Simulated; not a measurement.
# V_B (+1) in a 64-atom cell of BP (F-43m)

How does the lattice of BP (F-43m) respond to V_B at charge +1, and which states lie at the filling edge? The model is a cell of 64 host atoms with 1 B taken out.

Main program and level: unnamed code; plane-wave PAW DFT, r2SCAN; relaxation and single points of a defect supercell at fixed charge in a uniform background.

## Step 1: The starting structure

The cell holds 63 atoms: 31 B and 32 P. Cell: a = 9.073 Å, b = 9.073 Å, c = 9.073 Å, α = 90.0°, β = 90.0°, γ = 90.0°. It derives from BP (space group F-43m). Nearest the centre at fractional (0.500, 0.500, 0.500): P16 at 1.96 Å, P23 at 1.96 Å, P60 at 1.96 Å, P38 at 1.96 Å, B57 at 3.21 Å, B59 at 3.21 Å, B58 at 3.21 Å, B28 at 3.21 Å. The cell carries charge +1.

Coordinates:

```xyz
63
Lattice="9.0727 0.0000 0.0000 0.0000 0.0000 -9.0727 0.0000 9.0727 0.0000" Properties=species:S:1:pos:R:3 pbc="T T T"
B     0.0000    0.0000    0.0000
B     0.0000    2.2682   -2.2682
B     2.2682    2.2682    0.0000
B     2.2682    0.0000   -2.2682
P     1.1341    1.1341   -1.1341
P     1.1341    3.4023   -3.4023
P     3.4023    3.4023   -1.1341
P     3.4023    1.1341   -3.4023
B     0.0000    4.5364    0.0000
B     0.0000    6.8046   -2.2682
B     2.2682    6.8046    0.0000
B     2.2682    4.5364   -2.2682
P     1.1341    5.6705   -1.1341
P     1.1341    7.9386   -3.4023
P     3.4023    7.9386   -1.1341
P     3.4023    5.6705   -3.4023
B     0.0000    0.0000   -4.5364
B     0.0000    2.2682   -6.8046
B     2.2682    2.2682   -4.5364
B     2.2682    0.0000   -6.8046
P     1.1341    1.1341   -5.6705
P     1.1341    3.4023   -7.9386
P     3.4023    3.4023   -5.6705
P     3.4023    1.1341   -7.9386
B     0.0000    4.5364   -4.5364
B     0.0000    6.8046   -6.8046
B     2.2682    6.8046   -4.5364
B     2.2682    4.5364   -6.8046
P     1.1341    5.6705   -5.6705
P     1.1341    7.9386   -7.9386
P     3.4023    7.9386   -5.6705
P     3.4023    5.6705   -7.9386
B     4.5364    0.0000    0.0000
B     4.5364    2.2682   -2.2682
B     6.8046    2.2682    0.0000
B     6.8046    0.0000   -2.2682
P     5.6705    1.1341   -1.1341
P     5.6705    3.4023   -3.4023
P     7.9386    3.4023   -1.1341
P     7.9386    1.1341   -3.4023
B     4.5364    4.5364    0.0000
B     4.5364    6.8046   -2.2682
B     6.8046    6.8046    0.0000
B     6.8046    4.5364   -2.2682
P     5.6705    5.6705   -1.1341
P     5.6705    7.9386   -3.4023
P     7.9386    7.9386   -1.1341
P     7.9386    5.6705   -3.4023
B     4.5364    0.0000   -4.5364
B     4.5364    2.2682   -6.8046
B     6.8046    2.2682   -4.5364
B     6.8046    0.0000   -6.8046
P     5.6705    1.1341   -5.6705
P     5.6705    3.4023   -7.9386
P     7.9386    3.4023   -5.6705
P     7.9386    1.1341   -7.9386
B     4.5364    6.8046   -6.8046
B     6.8046    6.8046   -4.5364
B     6.8046    4.5364   -6.8046
P     5.6705    5.6705   -5.6705
P     5.6705    7.9386   -7.9386
P     7.9386    7.9386   -5.6705
P     7.9386    5.6705   -7.9386
```

Screening for the image-charge correction: ε∞ = 9.31, ε0 = 9.42, computed on the host (DFPT, PBEsol, on the r2SCAN cell), and a cell off the functional's own equilibrium shifts the ionic part.

The cell's shortest repeat is 9.1 Å.

Spin is on, and the cell's moment is fixed at 2 μB.

## Step 2: Relaxation, r2SCAN

Each atom starts 0.05 Å or so off its site in a random direction: a symmetric start keeps its symmetry, and would miss off-centre moves and Jahn–Teller distortions. Forces are taken at one point at (¼, ¼, ¼). The cell holds 1 electron fewer than the neutral one, with a uniform background that keeps it neutral on the whole. The moment is locked at 2 μB to get this spin state; other moments, where tried, are runs of their own.

qp1_M2.relax/input.yaml

```yaml
crystal:
  lattice:
    - [4.53637082, 0.0, 0.0]
    - [0.0, 0.0, -4.53637082]
    - [0.0, 4.53637082, 0.0]
  atoms:
    - { symbol: B, position: [0.0, 0.0, 0.0] }
    - { symbol: B, position: [0.0, 0.5, 0.5] }
    - { symbol: B, position: [0.5, 0.0, 0.5] }
    - { symbol: B, position: [0.5, 0.5, 0.0] }
    - { symbol: P, position: [0.25, 0.25, 0.25] }
    - { symbol: P, position: [0.25, 0.75, 0.75] }
    - { symbol: P, position: [0.75, 0.25, 0.75] }
    - { symbol: P, position: [0.75, 0.75, 0.25] }
  supercell: [2, 2, 2]
  defects: [{ vacancy: 56 }]
total_charge: 1
basis:
  ecutwfc: 500
  xc_grid: 2
hamiltonian:
  xc: r2scan
  pseudopotentials: { kind: paw, paw: { folder: soft_1 } }
kpoints:
  mp_grid: { grid: [1, 1, 1], shift: [0.25, 0.25, 0.25] }
magnetization:
  spin_polarized: true
  initial_magnetization: 2
  spin_locking: { lock_magnetization: hard }
scf:
  occupations: { method: fixed }
  max_iter: 100
output:
  forces: true
  charged_corrections: { epsilon: 9.31, static_epsilon: 9.42 }
relax:
  f_tol: 0.02
  max_steps: 80
  random_displacement: { amplitude: 0.05, seed: 5520 }
checkpoint:
  write: "../qp1_M2.relax.run"
  compress: false
  write_wavefunctions: true
  write_every: 100000
```

Launch:

```sh
dft run input.yaml --threads 4 --pin off --max-ram 7536MiB --backend cpu --events-out ev --progress --plain --runs-dir out
```

Numbers of over 12 decimals in the logs are rounded to 6 here.

Output:

```text
[... repeated set-up lines and file paths are left out, and long positions are rounded to six places ...]
Warning: This run holds its total moment fixed (magnetization.spin_locking.lock_magnetization: hard) and mixes its density by anderson or broyden (scf.mixing.algorithm, typed or taken by auto). [...]
Engine: dft, x86_64-unknown-linux-gnu
Pseudopotentials: kind: paw
Pseudopotential: B, paw, valence charge 3, recommended cutoff 500 eV (meta_gga), soft_1/B.paw
Pseudopotential: P, paw, valence charge 5, recommended cutoff 500 eV (meta_gga), soft_1/P.paw
Functional definition: r2SCAN
  parameter k0 = 0.174
  parameter k1 = 0.065
  parameter a1 = 4.9479
  exchange = r2scan_x(k0 = k0, k1 = k1, a1 = a1)
  correlation = r2scan_c
Crystal: 63 atoms, lattice volume = 746.819 Å³
Basis set: ecut = 500 eV, 18949 PW (Γ), exchange–correlation on 144×144×144 points (8 copies of the dense FFT grid, shifted against one another)
Bands: 190, of which v1, the nominal top of the filled ones, is band 126 counted from 1 (125 counted from 0)
Symmetry: 1 space group operations
k-points: 1
Non-local potential: B, projectors of the file, l = 0: 2, l = 1: 2, l = 2: 1
Non-local potential: P, projectors of the file, l = 0: 2, l = 1: 2, l = 2: 1
PAW form: soft (Blöchl's): semilocal exchange-correlation on the pseudo side does not see the compensation charge
PAW frozen core: B, regenerated for the run's functional (the file was generated under x = pbe(κ = 0.804, μ = 0.219515), c = pbe(β = 0.066725))
PAW frozen core: P, regenerated for the run's functional (the file was generated under x = pbe(κ = 0.804, μ = 0.219515), c = pbe(β = 0.066725))
PAW one-centre angular grid: B, 302 points (default); XC on 223 of its mesh's 2233 points in the sphere
PAW one-centre angular grid: P, 302 points (default); XC on 160 Gauss nodes
Initial density: superposition of atomic densities (chi_scale 0.1, normalization cell)
Starting moments: Σ|m| = 2 μB on 63 of 63 sites
Initial wavefunctions: pseudopotential atomic-orbital guess
Functional: x = r2scan, c = r2scan; τ floored in thin density (d = 2e-4 eV/Å³)
SCF iter   1: F=—  HF=-29192.498625 eV  |F-HF|=—  |Δ(HF+E_count)|=         —  Δρ=4.31e-2 (↑4.21e-2 ↓4.31e-2)  dr2=6.06e1  dr2_τ=1.64e0  dr2_m=1.45e-1  M=2.000 μB ∫|m|=2.005 μB  β_m=1.20  ethr=3.10e-3  ⟨swp⟩=6.0  Hψ=1354  notcnv=0  defer=118
preconditioner: auto → Resta (q_TF=auto, 2.276 Å⁻¹)  ε∞=4.5  [insulator: Δε(μ)=0.090 eV  Ē_g=11.584 eV  n_scr=146 (ndim 8)  ℏωp=21.6 eV  f_vac=0.000  ε∞_Penn≈4.5]
spin=Collinear: Resta preconditioning applied to the charge; magnetization (m = ρ↑ − ρ↓) channel mixes plain (no charge-response kernel on spin).
SCF iter   2: F=—  HF=-29184.552740 eV  |F-HF|=—  |Δ(HF+E_count)|=    7.95e0  Δρ=2.91e-2 (↑2.90e-2 ↓2.91e-2)  dr2=2.63e1  dr2_τ=5.50e-2  dr2_m=3.21e-3  M=2.000 μB ∫|m|=2.198 μB  β_m=1.20  ethr=3.10e-3  ⟨swp⟩=3.0  Hψ=618  notcnv=0  defer=122  κ⁻¹=1.0e0(r=1)
SCF iter   3: F=—  HF=-29180.677845 eV  |F-HF|=—  |Δ(HF+E_count)|=    3.87e0  Δρ=1.06e-2 (↑1.06e-2 ↓1.06e-2)  dr2=3.22e0  dr2_τ=1.22e-2  dr2_m=3.04e-3  M=2.000 μB ∫|m|=2.394 μB  β_m=1.20  ethr=3.10e-3  ⟨swp⟩=3.0  Hψ=596  notcnv=0  defer=122  κ⁻¹=6.0e-2(r=2)
SCF iter   4: F=—  HF=-29180.556852 eV  |F-HF|=—  |Δ(HF+E_count)|=   1.21e-1  Δρ=5.50e-3 (↑5.46e-3 ↓5.50e-3)  dr2=9.86e-1  dr2_τ=2.90e-3  dr2_m=5.33e-4  M=2.000 μB ∫|m|=2.369 μB  β_m=1.20  ethr=1.28e-3  ⟨swp⟩=2.5  Hψ=427  notcnv=0  defer=124  κ⁻¹=1.1e-2(r=3)
SCF iter   5: F=—  HF=-29180.533556 eV  |F-HF|=—  |Δ(HF+E_count)|=   2.33e-2  Δρ=1.34e-3 (↑1.34e-3 ↓1.32e-3)  dr2=8.22e-2  dr2_τ=4.10e-4  dr2_m=5.11e-4  M=2.000 μB ∫|m|=2.311 μB  β_m=1.20  ethr=3.91e-4  ⟨swp⟩=4.0  Hψ=568  notcnv=0  defer=124  κ⁻¹=3.4e-4(r=4)
SCF iter   6: F=—  HF=-29180.537490 eV  |F-HF|=—  |Δ(HF+E_count)|=   3.93e-3  Δρ=8.17e-4 (↑8.17e-4 ↓8.06e-4)  dr2=1.85e-2  dr2_τ=1.16e-4  dr2_m=2.22e-4  M=2.000 μB ∫|m|=2.350 μB  β_m=1.20  ethr=3.26e-5  ⟨swp⟩=3.0  Hψ=421  notcnv=0  defer=124  κ⁻¹=2.3e-4(r=5)
SCF iter   7: F=—  HF=-29180.541459 eV  |F-HF|=—  |Δ(HF+E_count)|=   3.97e-3  Δρ=4.33e-4 (↑4.33e-4 ↓4.12e-4)  dr2=2.79e-3  dr2_τ=7.34e-5  dr2_m=1.83e-5  M=2.000 μB ∫|m|=2.337 μB  β_m=1.20  ethr=7.34e-6  ⟨swp⟩=3.0  Hψ=588  notcnv=0  defer=124  κ⁻¹=4.0e-5(r=6)
SCF iter   8: F=—  HF=-29180.543415 eV  |F-HF|=—  |Δ(HF+E_count)|=   1.96e-3  Δρ=2.10e-4 (↑2.00e-4 ↓2.10e-4)  dr2=6.05e-4  dr2_τ=1.48e-5  dr2_m=4.63e-6  M=2.000 μB ∫|m|=2.330 μB  β_m=1.20  ethr=1.11e-6  ⟨swp⟩=2.0  Hψ=507  notcnv=0  defer=124  κ⁻¹=1.0e-5(r=7)
SCF iter   9: F=—  HF=-29180.543884 eV  |F-HF|=—  |Δ(HF+E_count)|=   4.69e-4  Δρ=5.04e-5 (↑5.04e-5 ↓4.99e-5)  dr2=5.51e-5  dr2_τ=4.35e-7  dr2_m=1.14e-6  M=2.000 μB ∫|m|=2.330 μB  β_m=1.20  ethr=2.40e-7  ⟨swp⟩=2.0  Hψ=515  notcnv=0  defer=124  κ⁻¹=1.7e-6(r=8)
SCF iter  10: F=—  HF=-29180.543908 eV  |F-HF|=—  |Δ(HF+E_count)|=   2.45e-5  Δρ=1.93e-5 (↑1.93e-5 ↓1.76e-5)  dr2=8.48e-6  dr2_τ=1.61e-7  dr2_m=3.79e-7  M=2.000 μB ∫|m|=2.330 μB  β_m=1.20  ethr=3.97e-9  ⟨swp⟩=5.0  Hψ=1183  notcnv=0  κ⁻¹=4.6e-7(r=8)
SCF iter  11: F=—  HF=-29180.543910 eV  |F-HF|=—  |Δ(HF+E_count)|=   1.08e-6  Δρ=1.08e-5 (↑1.08e-5 ↓7.97e-6)  dr2=2.43e-6  dr2_τ=5.00e-8  dr2_m=1.29e-7  M=2.000 μB ∫|m|=2.331 μB  β_m=1.20  ethr=3.36e-9  ⟨swp⟩=4.5  Hψ=1039  notcnv=0  κ⁻¹=7.7e-7(r=8)
SCF iter  12: F=-29180.543910 eV  HF=-29180.543910 eV  |F-HF|=2.35e-7  |Δ(HF+E_count)|=   4.70e-7  Δρ=6.25e-6 (↑6.25e-6 ↓4.80e-6)  dr2=9.50e-7  dr2_τ=1.00e-8  dr2_m=2.29e-8  M=2.000 μB ∫|m|=2.331 μB  ethr=9.66e-10  ⟨swp⟩=4.0  Hψ=942  notcnv=0
SCF 1 converged in 12 iterations: F = -29180.543910 eV  dr2 = 9.50e-7
  greatest PAW one-centre occupation: 0.798 electrons in one spin orbital (limit 2), on the P atom at site 59 (counted from 0), in its partial waves of l = 0
relax step   1: F+E_penalty+E_count = -29180.54390980 eV  Δ(F+E_penalty+E_count) = +0.000e0 eV  max|allowed force component| = 1.709e0 eV/Å  Δτ_max = 0.0000 Å  (12 SCF iters, dr2 threshold 1.00e-5 eV, accepted)
[... the SCF cycles and remarks between the steps are left out from here to the last step ...]
relax step   2: F+E_penalty+E_count = -29181.92714027 eV  Δ(F+E_penalty+E_count) = -1.383e0 eV  max|allowed force component| = 9.187e-1 eV/Å  Δτ_max = 0.1026 Å  (7 SCF iters, dr2 threshold 1.00e-4 eV, accepted)
relax step   3: F+E_penalty+E_count = -29182.30475694 eV  Δ(F+E_penalty+E_count) = -3.776e-1 eV  max|allowed force component| = 1.278e-1 eV/Å  Δτ_max = 0.0551 Å  (7 SCF iters, dr2 threshold 5.28e-5 eV, accepted)
[...]
SCF iter   3: F=—  HF=-29182.307392 eV  |F-HF|=—  |Δ(HF+E_count)|=   2.86e-5  Δρ=3.32e-5 (↑2.72e-5 ↓3.32e-5)  dr2=2.22e-5  dr2_τ=9.79e-8  dr2_m=2.06e-7  M=2.000 μB ∫|m|=2.370 μB  β_m=1.20  ethr=8.16e-8  ⟨swp⟩=3.0  Hψ=537  notcnv=0  defer=119  κ⁻¹=6.6e-2(r=2)
SCF iter   4: F=—  HF=-29182.307941 eV  |F-HF|=—  |Δ(HF+E_count)|=   5.49e-4  Δρ=2.04e-5 (↑1.62e-5 ↓2.04e-5)  dr2=8.38e-6  dr2_τ=2.34e-8  dr2_m=1.68e-7  M=2.000 μB ∫|m|=2.370 μB  β_m=1.20  ethr=8.81e-9  ⟨swp⟩=2.5  Hψ=527  notcnv=0  defer=119  κ⁻¹=1.4e-2(r=3)
SCF iter   5: F=—  HF=-29182.307943 eV  |F-HF|=—  |Δ(HF+E_count)|=   2.45e-6  Δρ=6.92e-6 (↑6.92e-6 ↓5.41e-6)  dr2=7.64e-7  dr2_τ=2.69e-9  dr2_m=2.56e-8  M=2.000 μB ∫|m|=2.370 μB  β_m=1.20  ethr=3.32e-9  ⟨swp⟩=3.0  Hψ=535  notcnv=0  defer=119  κ⁻¹=1.1e-3(r=4)
SCF iter   6: F=—  HF=-29182.307944 eV  |F-HF|=—  |Δ(HF+E_count)|=   4.40e-7  Δρ=2.77e-6 (↑2.77e-6 ↓2.54e-6)  dr2=1.88e-7  dr2_τ=7.46e-10  dr2_m=2.70e-9  M=2.000 μB ∫|m|=2.370 μB  β_m=1.20  ethr=3.03e-10  ⟨swp⟩=2.5  Hψ=516  notcnv=0  defer=119  κ⁻¹=3.8e-4(r=5)
SCF iter   7: F=—  HF=-29182.307944 eV  |F-HF|=—  |Δ(HF+E_count)|=   8.51e-8  Δρ=1.46e-6 (↑1.32e-6 ↓1.46e-6)  dr2=5.73e-8  dr2_τ=2.02e-10  dr2_m=9.11e-10  M=2.000 μB ∫|m|=2.370 μB  β_m=1.20  ethr=3.97e-11  ⟨swp⟩=5.0  Hψ=1103  notcnv=0  κ⁻¹=1.3e-4(r=6)
SCF iter   8: F=-29182.307944 eV  HF=-29182.307944 eV  |F-HF|=4.73e-9  |Δ(HF+E_count)|=   3.65e-8  Δρ=5.64e-7 (↑5.64e-7 ↓5.32e-7)  dr2=9.62e-9  dr2_τ=4.79e-11  dr2_m=9.76e-11  M=2.000 μB ∫|m|=2.370 μB  ethr=2.27e-11  ⟨swp⟩=4.5  Hψ=962  notcnv=0
SCF 9 converged in 8 iterations: F = -29182.307944 eV  dr2 = 9.62e-9
relax step   9: F+E_penalty+E_count = -29182.30794396 eV  Δ(F+E_penalty+E_count) = -3.907e-5 eV  max|allowed force component| = 7.969e-3 eV/Å  Δτ_max = 0.0027 Å  (8 SCF iters, accepted)
NSCF: frozen V_eff on 1 k-points
the band table was solved once a step of the walk had ended and its energy, with any forces and stress, was formed, with the checks that follow a solve (2220 applications of the Hamiltonian). They found nothing against the state; [...]
iter 1 solved again at ethr=3.84e-12 eV; its pass at ethr=3.10e-3 eV (dr2=9.69e-9 eV) is discarded
SCF iter   1: F=—  HF=-29182.307944 eV  |F-HF|=—  |Δ(HF+E_count)|=         —  Δρ=5.64e-7 (↑5.64e-7 ↓5.31e-7)  dr2=9.63e-9  dr2_τ=4.80e-11  dr2_m=9.75e-11  M=2.000 μB ∫|m|=2.370 μB  β_m=1.20  ethr=3.84e-12  ⟨swp⟩=1.0  Hψ=1058  notcnv=0
SCF iter   2: F=-29182.307944 eV  HF=-29182.307944 eV  |F-HF|=3.64e-9  |Δ(HF+E_count)|=   2.78e-9  Δρ=4.36e-7 (↑4.36e-7 ↓4.15e-7)  dr2=5.74e-9  dr2_τ=1.73e-11  dr2_m=2.58e-11  M=2.000 μB ∫|m|=2.370 μB  ethr=3.82e-12  ⟨swp⟩=2.5  Hψ=641  notcnv=0
SCF 10 converged in 2 iterations: F = -29182.307944 eV  dr2 = 5.74e-9
NSCF: frozen V_eff on 1 k-points
the band table was solved once a step of the walk had ended and its energy, with any forces and stress, was formed, with the checks that follow a solve (1347 applications of the Hamiltonian). They found nothing against the state; [...]
SCF converged after 2 iterations
Stability not checked: this state was not tested for a lower state beside it, because the mixer in use, unlike msr1, does not test its closes by its own steps (another_mixer; see scf.mixing.algorithm and scf.lower_state_search)
Magnetization: 2.0000 μB (127.0000 up, 125.0000 down)
Absolute magnetization: 2.3779 μB (∫|ρ↑−ρ↓|, with the PAW one-centre terms)
Spin contamination: 0.0349 ħ² per cell (⟨S²⟩ above its minimum at these occupations)
Per-site moments (μB) at R_I (Å): [(0.000900929, 0.809275), (-0.000722653, 0.807282), (-0.0016697, 0.806732), [... 60 left out ...]
Free energy (F): -29182.307944 eV
Harris-Foulkes:  -29182.307944 eV  (|F-HF|=3.64e-9)
Internal energy: -29182.307944 eV  (E = F + TS)
E sigma→0 (E₀):  -29182.307944 eV
Fermi energy:    9.139103 (↑ 9.139103, ↓ 8.363806) eV
--- Per-component energies (eV) ---
  E_band       = 563.326652
  E_kinetic    = 3785.822033
  E_local      = -2023.206358  (includes V_loc(G=0)·N_el)
  E_nonlocal   = 1234.663385
  E_hartree    = 579.713621
  E_xc         = -3200.715374
  E_vxc        = -3424.550346  (∫ρ·V_xc dr)
  E_paw        = -20579.764408  (= ΣΔE_a)
  E_vpaw       = -324.161793  (= ΣTr[D̂ρ^β])
  E_aug_tail   = 0.000009  (compensation charges beyond the density's cutoff)
  E_vtau       = 155.332511  (kinetic-family band-sum trace: ∫τ·v_τ [+ j·A + Jᵃ·Aᵃ] dr)
  E_ewald      = -8975.342190
  E_core_change = -3.478661  (= ΣΔE_core)
  E_smearing   = -0.000000  (= −TS)
  E_closure    = 0.000000  (closes the sum)
  E_deformation_potential = 16.064604  (in the stress; not in F)
  Σ components = -29182.307944   (vs F -29182.307944, Δ=0.00e0)
--- Forces (eV/Å), atoms counted from 1 ---
  atom   1  B     -0.00039999     0.00036705     0.00017052
  atom   2  B      0.00099346    -0.00048395     0.00070649
  [... 9 atoms left out ...]
  atom  12  B      0.00150209    -0.00142927    -0.00239000
  [... 3 atoms left out ...]
  atom  16  P     -0.00124489     0.00732608     0.00800471
  [... 2 atoms left out ...]
  atom  19  B     -0.00063335     0.00195295     0.00079870
  [... 3 atoms left out ...]
  atom  23  P      0.00086823    -0.00731695    -0.00662189
  [... 3 atoms left out ...]
  atom  27  B      0.00212080    -0.00208637    -0.00116146
  atom  28  B      0.00178450     0.00082574     0.00248196
  [... 9 atoms left out ...]
  atom  38  P      0.00193459    -0.00103645     0.00111169
  [... 3 atoms left out ...]
  atom  42  B     -0.00357372    -0.00143015    -0.00208671
  [... 7 atoms left out ...]
  atom  50  B     -0.00493905     0.00128340     0.00140598
  [... 9 atoms left out ...]
  atom  60  P      0.00021457    -0.00086956     0.00002621
  [... 3 atoms left out ...]
  max |Σ_I F_I| component: 2.04e-3 eV/Å
--- Charged-cell corrections in eV (Makov–Payne, q = +1.000 e, ε = 9.420) ---
  F (periodic)     = -29182.307944  (uncorrected; the corrections below are reported, never added to it)
  E_corr1          = +0.239022  (monopole, q²α_M/2εL)
  F Makov-Payne    = -29182.068922  (F + E_corr1; no measured alignment; for a localised charge, not one spread in a band: unchecked)
  no potential alignment in this run, which stands beside a crystal: run the host's input off dft write-host-input, and read the two finished runs by dft place-levels (neither reads a slab, a wire or a sheet, whose cell leaves a vacuum)
--- Band table (eV) ---
  k-point 0 ↑: bands = ["-6.8850", "-6.1427", "-6.1357", "-6.0406", [... 182 left out ...] "15.1639", "15.2986", "15.3333", "15.3535"]
  k-point 0 ↓: bands = ["-6.8504", "-6.1221", "-6.1020", "-5.9846", [... 182 left out ...] "15.2096", "15.4300", "15.4430", "15.4920"]
--- Relaxed structure (9 steps of the walk, 8 accepted, 0 SCFs on fresh bases) ---
  F+E_penalty+E_count = -29182.30794396 eV   max|allowed force component| = 7.969e-3 eV/Å
  atoms:
    - { symbol: B, position: [-7.241150168813878e-5, -0.000189, -0.000345] }
    - { symbol: B, position: [-0.000315, 0.249731, 0.249231] }
    [... 9 atoms left out ...]
    - { symbol: B, position: [0.249590, 0.250034, 0.499167] }
    [... 3 atoms left out ...]
    - { symbol: P, position: [0.368569, 0.374100, 0.626786] }
    [... 2 atoms left out ...]
    - { symbol: B, position: [0.250291, 0.498037, 0.250143] }
    [... 3 atoms left out ...]
    - { symbol: P, position: [0.369889, 0.626639, 0.370775] }
    [... 3 atoms left out ...]
    - { symbol: B, position: [0.248743, 0.500632, 0.750431] }
    - { symbol: B, position: [0.251609, 0.747663, 0.502327] }
    [... 9 atoms left out ...]
    - { symbol: P, position: [0.627856, 0.373205, 0.368615] }
    [... 3 atoms left out ...]
    - { symbol: B, position: [0.501371, 0.251966, 0.748151] }
    [... 7 atoms left out ...]
    - { symbol: B, position: [0.502666, 0.747145, 0.252091] }
    [... 9 atoms left out ...]
    - { symbol: P, position: [0.631336, 0.631384, 0.631095] }
    [... 3 atoms left out ...]
```

Elapsed: 89 s, on 4 threads of Intel Xeon 6975P-C (Granite Rapids), shared host; peak memory 2.4 GiB.

Relaxation path:

```
step  energy less that of the first step (eV)  largest force component (eV/Å)
   1                                   0.0000                          1.7087
   2                                  -1.3832                          0.9187
   3                                  -1.7608                          0.1278
   4                                  -1.7186                          0.4298
   5                                  -1.7639                          0.0131
   6                                  -1.7639                          0.0061
   7                                  -1.7640                          0.0047
   8                                  -1.7640                          0.0064
   9                                  -1.7640                          0.0080
```

Relaxation step 4 was tried and not accepted.

The atoms that moved most (Å, from the sites as typed, ahead of the random displacement, the mean shift of all atoms taken out):

```
atom      dx      dy      dz  length
 P60   0.059   0.059  -0.058   0.101
 P38   0.027  -0.055   0.016   0.063
 P16  -0.057   0.020   0.008   0.061
 P23  -0.045  -0.035  -0.015   0.059
 B50   0.025   0.022   0.026   0.043
 B28   0.016   0.025   0.021   0.036
 B42   0.014  -0.013  -0.018   0.026
 B19   0.004   0.005   0.018   0.019
```

The largest force component ends at 0.0080 eV/Å, within the tolerance of 0.02 eV/Å. The energy fell by 1.76 eV, counted from the randomly displaced start.

The atoms nearest to the centre after the run:

```
atom  distance (Å)
 P16         2.012
 P23         2.022
 P38         2.022
 P60         2.063
 B50         3.176
 B28         3.182
 B42         3.183
 B44         3.195
 B19         3.205
 B57         3.206
 B58         3.207
 B59         3.208
 B12         3.210
 B34         3.213
 B27         3.219
 B51         3.224
```

[end of part 1 of 2]

[Logs are printed without paths, hosts, clocks, repeated set-up lines and the standing remarks that a program may print on its own settings, such as how far it seeks lower states.]

[Hosts, paths, dates, database ids (printed as entryN), source tags and the programs' standing remarks are cut or masked in the printed files.]

[A defect's name tells the site on which it was built; relaxed atoms can leave that site.]

[For some hosts the program warned that the k-mesh of the response run may be too coarse for force constants and the static dielectric constant; such warnings are not shown here.]
